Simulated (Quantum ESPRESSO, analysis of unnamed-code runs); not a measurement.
Entries from a set of simulations; values are calculated unless marked as measured.

## LiBr (Fm-3m):H_i (+1), modes by finite differences (Quantum ESPRESSO)

The cell holds 65 atoms: 32 Li, 32 Br and 1 H. Cell: a = 11.019 Å, b = 11.019 Å, c = 11.019 Å, α = 90.0°, β = 90.0°, γ = 90.0°. It derives from LiBr. Nearest the centre at fractional (0.375, 0.500, 0.500): Br31 at 1.23 Å, H65 at 1.35 Å, Li57 at 1.69 Å, Br61 at 2.83 Å, Br46 at 3.08 Å, Br62 at 3.08 Å, Br53 at 3.11 Å, Li12 at 3.19 Å. The cell carries charge +1.

```yaml
method: Quantum ESPRESSO plane-wave DFT, PBE, GBRV 1.5 PBE potentials; relaxation of all atoms of a defect supercell at fixed charge in a uniform background (and 2 further levels or steps)
program: Quantum ESPRESSO 7.5 and analysis of the unnamed code runs 0.2.0
settings_of_one_run: cutoff 612.256 eV, 168 bands, valence Br: 7.0, H: 1.0, Li: 3.0 e, potential kinds Br: us, H: us, Li: us
cost: 31 runs, 89 min in all on 4 MPI ranks of Arm Neoverse V1, shared host (the runs of this entry)
notes: The cell carries charge +1 in a uniform background. Limits: harmonic modes at zero temperature, one cell at the zone centre, and PBE’s own bond lengths, which move frequencies by a few per cent; hydrogen in a bridge or a short hydrogen bond is strongly anharmonic, and modes on the outer displaced atoms depend on the cut.
atoms_displaced: 5
highest_modes: 951, 789, 634, 291 cm⁻¹
highest_mode_lies_on: H65, share 0.98
```

The highest mode lies at 951 cm⁻¹, with a share of 0.98 on H65. In the relaxed cell the nearest neighbours of H65 are Br61 at 1.71 Å, Br31 at 1.72 Å and Li27 at 2.34 Å.

[Logs are printed without paths, hosts, clocks, repeated set-up lines and the standing remarks that a program may print on its own settings, such as how far it seeks lower states.]

[Hosts, paths, dates, database ids (printed as entryN), source tags and the programs' standing remarks are cut or masked in the printed files.]
